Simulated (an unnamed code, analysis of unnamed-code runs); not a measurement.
## H_i (bond centre, by N) (+1) in a 54-atom cell of GaN (F-43m)

One charge state (+1) of a hydrogen interstitial in GaN (F-43m), run in a cell of 54 host atoms with 1 H put in.

Main program and level: unnamed code; plane-wave PAW DFT, PBE; relaxation and single points of a defect supercell at fixed charge in a uniform background.

## Step 1: The structure

The cell holds 55 atoms: 27 Ga, 27 N and 1 H. Its edges and angles: a = 9.650 Å, b = 9.650 Å, c = 9.650 Å, α = 60.0°, β = 60.0°, γ = 60.0°. It derives from GaN (space group F-43m). Nearest the centre at fractional (0.375, 0.542, 0.375): H55 at 0.00 Å, Ga33 at 0.98 Å, N28 at 0.98 Å, N34 at 2.48 Å, N16 at 2.48 Å, N32 at 2.48 Å, Ga29 at 2.48 Å, Ga45 at 2.48 Å. The cell carries charge +1.

As a file:

```xyz
55
Lattice="0.0000 6.8233 6.8233 6.8233 0.0000 6.8233 6.8233 6.8233 0.0000" Properties=species:S:1:pos:R:3 pbc="T T T"
Ga    0.0000    0.0000    0.0000
N     1.1372    1.1372    1.1372
Ga    2.2744    2.2744    0.0000
N     3.4116    3.4116    1.1372
Ga    4.5488    4.5488    0.0000
N     5.6861    5.6861    1.1372
Ga    2.2744    0.0000    2.2744
N     3.4116    1.1372    3.4116
Ga    4.5488    2.2744    2.2744
N     5.6861    3.4116    3.4116
Ga    6.8233    4.5488    2.2744
N     7.9605    5.6861    3.4116
Ga    4.5488    0.0000    4.5488
N     5.6861    1.1372    5.6861
Ga    6.8233    2.2744    4.5488
N     7.9605    3.4116    5.6861
Ga    9.0977    4.5488    4.5488
N    10.2349    5.6861    5.6861
Ga    0.0000    2.2744    2.2744
N     1.1372    3.4116    3.4116
Ga    2.2744    4.5488    2.2744
N     3.4116    5.6861    3.4116
Ga    4.5488    6.8233    2.2744
N     5.6861    7.9605    3.4116
Ga    2.2744    2.2744    4.5488
N     3.4116    3.4116    5.6861
Ga    4.5488    4.5488    4.5488
N     5.6861    5.6861    5.6861
Ga    6.8233    6.8233    4.5488
N     7.9605    7.9605    5.6861
Ga    4.5488    2.2744    6.8233
N     5.6861    3.4116    7.9605
Ga    6.8233    4.5488    6.8233
N     7.9605    5.6861    7.9605
Ga    9.0977    6.8233    6.8233
N    10.2349    7.9605    7.9605
Ga    0.0000    4.5488    4.5488
N     1.1372    5.6861    5.6861
Ga    2.2744    6.8233    4.5488
N     3.4116    7.9605    5.6861
Ga    4.5488    9.0977    4.5488
N     5.6861   10.2349    5.6861
Ga    2.2744    4.5488    6.8233
N     3.4116    5.6861    7.9605
Ga    4.5488    6.8233    6.8233
N     5.6861    7.9605    7.9605
Ga    6.8233    9.0977    6.8233
N     7.9605   10.2349    7.9605
Ga    4.5488    4.5488    9.0977
N     5.6861    5.6861   10.2349
Ga    6.8233    6.8233    9.0977
N     7.9605    7.9605   10.2349
Ga    9.0977    9.0977    9.0977
N    10.2349   10.2349   10.2349
H     6.2547    5.1174    6.2547
```

The host's dielectric constants go in as inputs: 6.00 for the electrons alone, 10.56 with the ions, computed on the host (DFPT, PBEsol, on the r2SCAN cell), and a cell off the functional's own equilibrium shifts the ionic part.

The cell's shortest repeat is 9.6 Å.

## Step 2: Geometry, PBE

Each atom starts 0.05 Å or so off its site in a random direction: a symmetric start keeps its symmetry, and would miss off-centre moves and Jahn–Teller distortions. Forces are taken at the zone centre alone. The cell holds 1 electron fewer than the neutral one, with a uniform background that keeps it neutral on the whole.

Input file qp1.relax_smeared/input.yaml:

```yaml
crystal:
  lattice:
    - [0.0, 2.27442012, 2.27442012]
    - [2.27442012, 0.0, 2.27442012]
    - [2.27442012, 2.27442012, 0.0]
  atoms:
    - { symbol: Ga, position: [0.0, 0.0, 0.0] }
    - { symbol: "N", position: [0.25, 0.25, 0.25] }
  supercell: [3, 3, 3]
  defects: [{ interstitial: { symbol: H, position: [0.375, 0.541667, 0.375] } }]
total_charge: 1
basis:
  ecutwfc: 420
  xc_grid: 2
hamiltonian:
  xc: pbe
  pseudopotentials: { kind: paw, paw: { folder: soft_1 } }
kpoints:
  mp_grid: { grid: [1, 1, 1] }
scf:
  occupations: { method: fermi_dirac, width: 0.01 }
  max_iter: 80
output:
  forces: true
  charged_corrections: { epsilon: 6.0, static_epsilon: 10.56 }
relax:
  f_tol: 0.01
  max_steps: 80
  random_displacement: { amplitude: 0.05, seed: 4796 }
checkpoint:
  write: "../qp1.relax_smeared.run"
  compress: false
  write_wavefunctions: true
  write_every: 100000
```

Started as:

```console
dft run input.yaml --threads 4 --pin off --max-ram 7536MiB --backend cpu --events-out ev --progress --plain --runs-dir out
```

Numbers of over 12 decimals in the logs are rounded to 6 here.

Output:

```text
[... repeated set-up lines and file paths are left out, and long positions are rounded to six places ...]
Engine: dft, aarch64-unknown-linux-gnu
Pseudopotentials: kind: paw
Pseudopotential: Ga, paw, valence charge 13, recommended cutoff 420 eV (normal), soft_1/Ga.paw
Pseudopotential: N, paw, valence charge 5, recommended cutoff 420 eV (normal), soft_1/N.paw
Pseudopotential: H, paw, valence charge 1, recommended cutoff 420 eV (normal), soft_1/H.paw
Functional definition: PBE
  parameter kappa = 0.804
  parameter beta = 0.066725
  exchange = pbe_x(kappa = kappa, mu = beta*pi^2/3)
  correlation = pbe_c(beta = beta)
Crystal: 55 atoms, lattice volume = 635.339 Å³
Basis set: ecut = 420 eV, 12387 PW (Γ), exchange–correlation on 144×144×144 points (8 copies of the dense FFT grid, shifted against one another)
Bands: 298, of which v1, the nominal top of the filled ones, is band 243 counted from 1 (242 counted from 0)
Symmetry: 1 space group operations
k-points: 1
Non-local potential: Ga, projectors of the file, l = 0: 2, l = 1: 2, l = 2: 3, l = 3: 1
Non-local potential: N, projectors of the file, l = 0: 2, l = 1: 2, l = 2: 1
Non-local potential: H, projectors of the file, l = 0: 2, l = 1: 1
PAW form: soft (Blöchl's): semilocal exchange-correlation on the pseudo side does not see the compensation charge
PAW one-centre angular grid: Ga, 590 points (default); XC on 64 Gauss nodes
PAW one-centre angular grid: N, 110 points (default); XC on 64 Gauss nodes
PAW one-centre angular grid: H, 110 points (default); XC on 64 Gauss nodes
Initial density: superposition of atomic densities (chi_scale 0.1, normalization cell, long waves kept (reshape's long-wave potential 0.02 eV rms))
Initial wavefunctions: pseudopotential atomic-orbital guess
Functional: x = pbe(κ = 0.804, μ = 0.219515), c = pbe(β = 0.066725)
SCF iter   1: F=—  HF=-112565.677624 eV  |F-HF|=—  |Δ(HF+E_count)|=         —  Δρ=1.21e-1  dr2=7.95e1  ethr=3.10e-3  ⟨swp⟩=6.0  Hψ=1032  notcnv=0  defer=29
preconditioner: auto → Resta (q_TF=auto, 2.609 Å⁻¹)  ε∞=4.8  [insulator: Δε(μ)=2.301 eV  Ē_g=16.767 eV  σ=0.010 eV  W_gap=1.00  n_scr=180 (ndim 8)  ℏωp=32.5 eV  f_vac=0.000  D(μ)=0.00/eV (n_scr^D=0)  ε∞_Penn≈4.8]
SCF iter   2: F=—  HF=-112544.911490 eV  |F-HF|=—  |Δ(HF+E_count)|=    2.08e1  Δρ=5.10e-2  dr2=9.39e0  ethr=3.10e-3  ⟨swp⟩=3.0  Hψ=595  notcnv=0  defer=50
SCF iter   3: F=—  HF=-112542.953865 eV  |F-HF|=—  |Δ(HF+E_count)|=    1.96e0  Δρ=1.99e-2  dr2=1.70e0  ethr=1.93e-3  ⟨swp⟩=2.0  Hψ=348  notcnv=0  defer=50
SCF iter   4: F=—  HF=-112542.770714 eV  |F-HF|=—  |Δ(HF+E_count)|=   1.83e-1  Δρ=3.29e-3  dr2=7.02e-2  ethr=3.51e-4  ⟨swp⟩=2.0  Hψ=496  notcnv=0  defer=50
SCF iter   5: F=—  HF=-112542.847015 eV  |F-HF|=—  |Δ(HF+E_count)|=   7.63e-2  Δρ=2.97e-3  dr2=2.60e-2  ethr=1.44e-5  ⟨swp⟩=4.0  Hψ=745  notcnv=0  defer=50
SCF iter   6: F=—  HF=-112542.821008 eV  |F-HF|=—  |Δ(HF+E_count)|=   2.60e-2  Δρ=3.72e-4  dr2=5.00e-4  ethr=5.35e-6  ⟨swp⟩=4.0  Hψ=744  notcnv=0  defer=50
SCF iter   7: F=—  HF=-112542.822958 eV  |F-HF|=—  |Δ(HF+E_count)|=   1.95e-3  Δρ=1.10e-4  dr2=5.76e-5  ethr=1.03e-7  ⟨swp⟩=3.0  Hψ=547  notcnv=0  defer=50
SCF iter   8: F=—  HF=-112542.823088 eV  |F-HF|=—  |Δ(HF+E_count)|=   1.30e-4  Δρ=4.58e-5  dr2=7.94e-6  ethr=1.19e-8  ⟨swp⟩=3.0  Hψ=493  notcnv=0  defer=50
SCF iter   9: F=—  HF=-112542.823084 eV  |F-HF|=—  |Δ(HF+E_count)|=   3.82e-6  Δρ=2.07e-5  dr2=2.23e-6  ethr=5.14e-10  ⟨swp⟩=6.0  Hψ=1196  notcnv=0
SCF iter  10: F=-112542.823084 eV  HF=-112542.823084 eV  |F-HF|=2.36e-7  |Δ(HF+E_count)|=   4.22e-7  Δρ=6.55e-6  dr2=3.51e-7  ethr=4.60e-10  ⟨swp⟩=5.0  Hψ=956  notcnv=0
SCF 1 converged in 10 iterations: F = -112542.823084 eV  dr2 = 3.51e-7
  greatest PAW one-centre occupation: 0.996 electrons in one spin orbital (limit 2), on the Ga atom at site 32 (counted from 0), in its partial waves of l = 2
relax step   1: F+E_penalty+E_count = -112542.82308369 eV  Δ(F+E_penalty+E_count) = +0.000e0 eV  max|allowed force component| = 1.878e1 eV/Å  Δτ_max = 0.0000 Å  (10 SCF iters, dr2 threshold 2.50e-6 eV, accepted)
[... the SCF cycles and remarks between the steps are left out from here to the last step ...]
relax step   2: F+E_penalty+E_count = -112547.86485101 eV  Δ(F+E_penalty+E_count) = -5.042e0 eV  max|allowed force component| = 8.069e0 eV/Å  Δτ_max = 0.1290 Å  (6 SCF iters, dr2 threshold 1.00e-4 eV, accepted)
relax step   3: F+E_penalty+E_count = -112550.10783433 eV  Δ(F+E_penalty+E_count) = -2.243e0 eV  max|allowed force component| = 3.071e0 eV/Å  Δτ_max = 0.1741 Å  (6 SCF iters, dr2 threshold 1.00e-4 eV, accepted)
relax step   4: F+E_penalty+E_count = -112550.90061410 eV  Δ(F+E_penalty+E_count) = -7.928e-1 eV  max|allowed force component| = 9.350e-1 eV/Å  Δτ_max = 0.1813 Å  (6 SCF iters, dr2 threshold 1.00e-4 eV, accepted)
relax step   5: F+E_penalty+E_count = -112550.95177222 eV  Δ(F+E_penalty+E_count) = -5.116e-2 eV  max|allowed force component| = 1.203e-1 eV/Å  Δτ_max = 0.0878 Å  (6 SCF iters, dr2 threshold 8.10e-5 eV, accepted)
relax step   6: F+E_penalty+E_count = -112550.95527055 eV  Δ(F+E_penalty+E_count) = -3.498e-3 eV  max|allowed force component| = 1.513e-2 eV/Å  Δτ_max = 0.0202 Å  (6 SCF iters, dr2 threshold 9.05e-7 eV, accepted)
relax step   7: F+E_penalty+E_count = -112550.95529190 eV  Δ(F+E_penalty+E_count) = -2.135e-5 eV  max|allowed force component| = 1.292e-2 eV/Å  Δτ_max = 0.0023 Å  (6 SCF iters, accepted)
relax step   8: F+E_penalty+E_count = -112550.95530698 eV  Δ(F+E_penalty+E_count) = -1.508e-5 eV  max|allowed force component| = 1.360e-2 eV/Å  Δτ_max = 0.0038 Å  (6 SCF iters, accepted)
relax step   9: F+E_penalty+E_count = -112550.95533841 eV  Δ(F+E_penalty+E_count) = -3.144e-5 eV  max|allowed force component| = 1.408e-2 eV/Å  Δτ_max = 0.0075 Å  (6 SCF iters, dr2 threshold 1.35e-7 eV, accepted)
relax step  10: F+E_penalty+E_count = -112550.95539910 eV  Δ(F+E_penalty+E_count) = -6.068e-5 eV  max|allowed force component| = 2.655e-2 eV/Å  Δτ_max = 0.0140 Å  (6 SCF iters, dr2 threshold 1.98e-7 eV, accepted)
relax step  11: F+E_penalty+E_count = -112550.95550845 eV  Δ(F+E_penalty+E_count) = -1.093e-4 eV  max|allowed force component| = 5.040e-2 eV/Å  Δτ_max = 0.0210 Å  (6 SCF iters, dr2 threshold 7.05e-7 eV, accepted)
relax step  12: F+E_penalty+E_count = -112550.95559466 eV  Δ(F+E_penalty+E_count) = -8.622e-5 eV  max|allowed force component| = 8.707e-3 eV/Å  Δτ_max = 0.0024 Å  (6 SCF iters, dr2 threshold 2.54e-6 eV, accepted)
relax step  13: F+E_penalty+E_count = -112550.95559466 eV  Δ(F+E_penalty+E_count) = -8.440e-10 eV  max|allowed force component| = 8.715e-3 eV/Å  Δτ_max = 0.0000 Å  (6 SCF iters, accepted)
relax step  14: F+E_penalty+E_count = -112550.95561519 eV  Δ(F+E_penalty+E_count) = -2.053e-5 eV  max|allowed force component| = 1.261e-2 eV/Å  Δτ_max = 0.0021 Å  (6 SCF iters, accepted)
relax step  15: F+E_penalty+E_count = -112550.95573143 eV  Δ(F+E_penalty+E_count) = -1.162e-4 eV  max|allowed force component| = 2.944e-2 eV/Å  Δτ_max = 0.0156 Å  (6 SCF iters, dr2 threshold 1.59e-7 eV, accepted)
relax step  16: F+E_penalty+E_count = -112550.95651739 eV  Δ(F+E_penalty+E_count) = -7.860e-4 eV  max|allowed force component| = 2.137e-2 eV/Å  Δτ_max = 0.0507 Å  (6 SCF iters, dr2 threshold 8.67e-7 eV, accepted)
relax step  17: F+E_penalty+E_count = -112550.95783431 eV  Δ(F+E_penalty+E_count) = -1.317e-3 eV  max|allowed force component| = 8.089e-2 eV/Å  Δτ_max = 0.0640 Å  (6 SCF iters, dr2 threshold 2.41e-7 eV, accepted)
relax step  18: F+E_penalty+E_count = -112550.95935999 eV  Δ(F+E_penalty+E_count) = -1.526e-3 eV  max|allowed force component| = 1.318e-1 eV/Å  Δτ_max = 0.0637 Å  (6 SCF iters, dr2 threshold 3.45e-6 eV, accepted)
relax step  19: F+E_penalty+E_count = -112550.96254897 eV  Δ(F+E_penalty+E_count) = -3.189e-3 eV  max|allowed force component| = 6.140e-2 eV/Å  Δτ_max = 0.0914 Å  (6 SCF iters, dr2 threshold 1.74e-5 eV, accepted)
relax step  20: F+E_penalty+E_count = -112550.96626692 eV  Δ(F+E_penalty+E_count) = -3.718e-3 eV  max|allowed force component| = 3.764e-2 eV/Å  Δτ_max = 0.1523 Å  (7 SCF iters, dr2 threshold 8.18e-7 eV, accepted)
relax step  21: F+E_penalty+E_count = -112550.96635699 eV  Δ(F+E_penalty+E_count) = -9.007e-5 eV  max|allowed force component| = 3.050e-2 eV/Å  Δτ_max = 0.0092 Å  (6 SCF iters, dr2 threshold 3.07e-7 eV, accepted)
relax step  22: F+E_penalty+E_count = -112550.96639314 eV  Δ(F+E_penalty+E_count) = -3.615e-5 eV  max|allowed force component| = 2.424e-3 eV/Å  Δτ_max = 0.0021 Å  (6 SCF iters, dr2 threshold 3.50e-7 eV, accepted)
iter 1 solved again at ethr=1.00e-12 eV; its pass at ethr=3.10e-3 eV (dr2=1.42e-9 eV) is discarded
SCF iter   1: F=—  HF=-112550.966358 eV  |F-HF|=—  |Δ(HF+E_count)|=         —  Δρ=4.15e-7  dr2=1.41e-9  ethr=1.00e-12  ⟨swp⟩=2.0  Hψ=1029  notcnv=0  defer=50
iter 2 did not close the SCF: its close was put off for the readings that it lacked (scf_convergence_deferred on its scf_iter line)
SCF iter   2: F=-112550.966393 eV  HF=-112550.966393 eV  |F-HF|=2.33e-10  |Δ(HF+E_count)|=   3.54e-5  Δρ=2.46e-7  dr2=6.43e-10  ethr=1.00e-12  ⟨swp⟩=2.0  Hψ=491  notcnv=0  defer=50
iter 3 did not close the SCF: its close was put off for the readings that it lacked (scf_convergence_deferred on its scf_iter line)
SCF iter   3: F=-112550.966393 eV  HF=-112550.966393 eV  |F-HF|=1.46e-10  |Δ(HF+E_count)|=  5.82e-11  Δρ=1.45e-7  dr2=2.89e-10  ethr=1.00e-12  ⟨swp⟩=1.0  Hψ=248  notcnv=0  defer=50
iter 4 did not close the SCF: its close was put off for the readings that it lacked (scf_convergence_deferred on its scf_iter line)
SCF iter   4: F=-112550.966393 eV  HF=-112550.966393 eV  |F-HF|=0.00e0  |Δ(HF+E_count)|=  5.82e-11  Δρ=6.70e-8  dr2=1.47e-11  ethr=1.00e-12  ⟨swp⟩=1.0  Hψ=248  notcnv=0  defer=50
iter 5 did not close the SCF: its close was put off for the readings that it lacked (scf_convergence_deferred on its scf_iter line)
SCF iter   5: F=-112550.966393 eV  HF=-112550.966393 eV  |F-HF|=1.46e-11  |Δ(HF+E_count)|=  5.82e-11  Δρ=3.84e-8  dr2=3.68e-12  ethr=1.00e-12  ⟨swp⟩=1.0  Hψ=248  notcnv=0  defer=50
SCF iter   6: F=-112550.966393 eV  HF=-112550.966393 eV  |F-HF|=1.31e-10  |Δ(HF+E_count)|=  5.82e-11  Δρ=1.58e-8  dr2=9.88e-13  ethr=1.00e-12  ⟨swp⟩=1.0  Hψ=550  notcnv=0
SCF 23 converged in 6 iterations: F = -112550.966393 eV  dr2 = 9.88e-13
relax step  23: F+E_penalty+E_count = -112550.96639314 eV  Δ(F+E_penalty+E_count) = -7.130e-10 eV  max|allowed force component| = 2.427e-3 eV/Å  Δτ_max = 0.0000 Å  (6 SCF iters, accepted)
NSCF: frozen V_eff on 1 k-points
the band table was solved once a step of the walk had ended and its energy, with any forces and stress, was formed, with the checks that follow a solve (1149 applications of the Hamiltonian). They found nothing against the state; [...]
SCF converged after 6 iterations
Free energy (F): -112550.966393 eV
Harris-Foulkes:  -112550.966393 eV  (|F-HF|=1.31e-10)
Internal energy: -112550.966393 eV  (E = F + TS)
E sigma→0 (E₀):  -112550.966393 eV
Fermi energy:    10.126069 eV
--- Per-component energies (eV) ---
  E_band       = -304.107928
  E_kinetic    = 6506.619398
  E_local      = -38944.618162  (includes V_loc(G=0)·N_el)
  E_nonlocal   = -1473.577789
  E_hartree    = 24467.201179
  E_xc         = -3290.921621
  E_vxc        = -3520.348922  (∫ρ·V_xc dr)
  E_paw        = -57382.342121  (= ΣΔE_a)
  E_vpaw       = -11806.603887  (= ΣTr[D̂ρ^β])
  E_aug_tail   = 0.019201  (compensation charges beyond the density's cutoff)
  E_ewald      = -42433.346477
  E_smearing   = -0.000000  (= −TS)
  E_closure    = 0.000000  (closes the sum)
  E_deformation_potential = 17.538185  (in the stress; not in F)
  Σ components = -112550.966393   (vs F -112550.966393, Δ=0.00e0)
--- Forces (eV/Å), atoms counted from 1 ---
  atom   1  Ga    -0.00018679    -0.00038644     0.00028037
  atom   2  N     -0.00038077     0.00052052    -0.00027895
  [... 13 atoms left out ...]
  atom  16  N     -0.00082545     0.00082598     0.00123620
  [... 10 atoms left out ...]
  atom  27  Ga     0.00052993     0.00060573     0.00051086
  atom  28  N     -0.00170127     0.00162320     0.00242666
  atom  29  Ga    -0.00057616    -0.00050413     0.00049298
  [... 2 atoms left out ...]
  atom  32  N      0.00116888     0.00149661    -0.00154874
  atom  33  Ga    -0.00015969     0.00014552    -0.00070087
  atom  34  N     -0.00150609    -0.00115842    -0.00155441
  atom  35  Ga     0.00039416     0.00062962    -0.00066654
  [... 9 atoms left out ...]
  atom  45  Ga     0.00193837    -0.00193900    -0.00129863
  [... 9 atoms left out ...]
  atom  55  H      0.00194272    -0.00195496     0.00078223
  max |Σ_I F_I| component: 5.79e-7 eV/Å
--- Charged-cell corrections in eV (Makov–Payne, q = +1.000 e, ε = 10.560) ---
  F (periodic)     = -112550.966393  (uncorrected; the corrections below are reported, never added to it)
  E_corr1          = +0.229067  (monopole, q²α_M/2εL)
  F Makov-Payne    = -112550.737326  (F + E_corr1; no measured alignment; for a localised charge, not one spread in a band: unchecked)
  no potential alignment in this run, which stands beside a crystal: run the host's input off dft write-host-input, and read the two finished runs by dft place-levels (neither reads a slab, a wire or a sheet, whose cell leaves a vacuum)
--- Band table (eV) ---
  k-point 0: bands = ["-6.9437", "-6.3488", "-5.9980", "-5.9750", [... 290 left out ...] "17.9484", "17.9614", "18.9197", "19.1805"]
--- Relaxed structure (23 steps of the walk, 23 accepted, 0 SCFs on fresh bases) ---
  F+E_penalty+E_count = -112550.96639314 eV   max|allowed force component| = 2.427e-3 eV/Å
  atoms:
    - { symbol: Ga, position: [0.001124, 0.001958, -0.000978] }
    - { symbol: N, position: [0.083359, 0.086444, 0.082851] }
    [... 13 atoms left out ...]
    - { symbol: N, position: [0.086624, 0.753813, 0.414131] }
    [... 10 atoms left out ...]
    - { symbol: Ga, position: [0.332647, 0.322819, 0.331615] }
    - { symbol: N, position: [0.417138, 0.386884, 0.432340] }
    - { symbol: Ga, position: [0.332647, 0.322819, 0.681619] }
    [... 2 atoms left out ...]
    - { symbol: N, position: [0.419936, 0.755039, 0.077420] }
    - { symbol: Ga, position: [0.322110, 0.727853, 0.309368] }
    - { symbol: N, position: [0.419936, 0.755039, 0.416305] }
    - { symbol: Ga, position: [0.334143, 0.666526, 0.668296] }
    [... 9 atoms left out ...]
    - { symbol: Ga, position: [0.669053, 0.336186, 0.331731] }
    [... 9 atoms left out ...]
    - { symbol: H, position: [0.324610, 0.502710, 0.420692] }
```

The job ended after 3.1 min (4 threads of Arm Neoverse V1, shared host; peak memory 1 GiB).

Relaxation path (22 of 23):

| step | energy less that of the first step (eV) | largest force component (eV/Å) |
| --- | --- | --- |
| 1 | 0.0000 | 18.7768 |
| 2 | -5.0418 | 8.0691 |
| 3 | -7.2847 | 3.0713 |
| 4 | -8.0775 | 0.9350 |
| 5 | -8.1287 | 0.1203 |
| 6 | -8.1322 | 0.0151 |
| 7 | -8.1322 | 0.0129 |
| 8 | -8.1322 | 0.0136 |
| 9 | -8.1323 | 0.0141 |
| 10 | -8.1323 | 0.0266 |
| 11 | -8.1324 | 0.0504 |
| 13 | -8.1325 | 0.0087 |
| 14 | -8.1325 | 0.0126 |
| 15 | -8.1326 | 0.0294 |
| 16 | -8.1334 | 0.0214 |
| 17 | -8.1347 | 0.0809 |
| 18 | -8.1363 | 0.1318 |
| 19 | -8.1395 | 0.0614 |
| 20 | -8.1432 | 0.0376 |
| 21 | -8.1433 | 0.0305 |
| 22 | -8.1433 | 0.0024 |
| 23 | -8.1433 | 0.0024 |

The atoms that moved most (Å, from the sites as typed, ahead of the random displacement, the mean shift of all atoms taken out):

| atom | dx | dy | dz | length |
| --- | --- | --- | --- | --- |
| H55 | 0.036 | -0.036 | -0.618 | 0.621 |
| Ga33 | 0.244 | -0.244 | 0.332 | 0.479 |
| N28 | -0.106 | 0.106 | -0.209 | 0.257 |
| Ga29 | 0.021 | 0.093 | -0.085 | 0.128 |
| Ga27 | -0.093 | -0.021 | -0.085 | 0.128 |
| Ga3 | 0.045 | -0.045 | 0.021 | 0.068 |
| N32 | -0.016 | -0.022 | 0.048 | 0.055 |
| N34 | 0.022 | 0.016 | 0.048 | 0.055 |

The largest force component ends at 0.0024 eV/Å, within the tolerance of 0.01 eV/Å. The energy fell by 8.14 eV, counted from the randomly displaced start.

Neighbours of H55 at the end:

| atom | distance (Å) |
| --- | --- |
| N28 | 1.018 |
| Ga33 | 1.875 |
| Ga29 | 2.247 |
| Ga27 | 2.247 |
| N16 | 2.361 |
| Ga45 | 2.748 |
| N12 | 2.841 |
| N10 | 2.841 |

[end of part 1 of 2]

[Logs are printed without paths, hosts, clocks, repeated set-up lines and the standing remarks that a program may print on its own settings, such as how far it seeks lower states.]

[Hosts, paths, dates, database ids (printed as entryN), source tags and the programs' standing remarks are cut or masked in the printed files.]

[A defect's name tells the site on which it was built; relaxed atoms can leave that site.]

[For some hosts the program warned that the k-mesh of the response run may be too coarse for force constants and the static dielectric constant; such warnings are not shown here.]
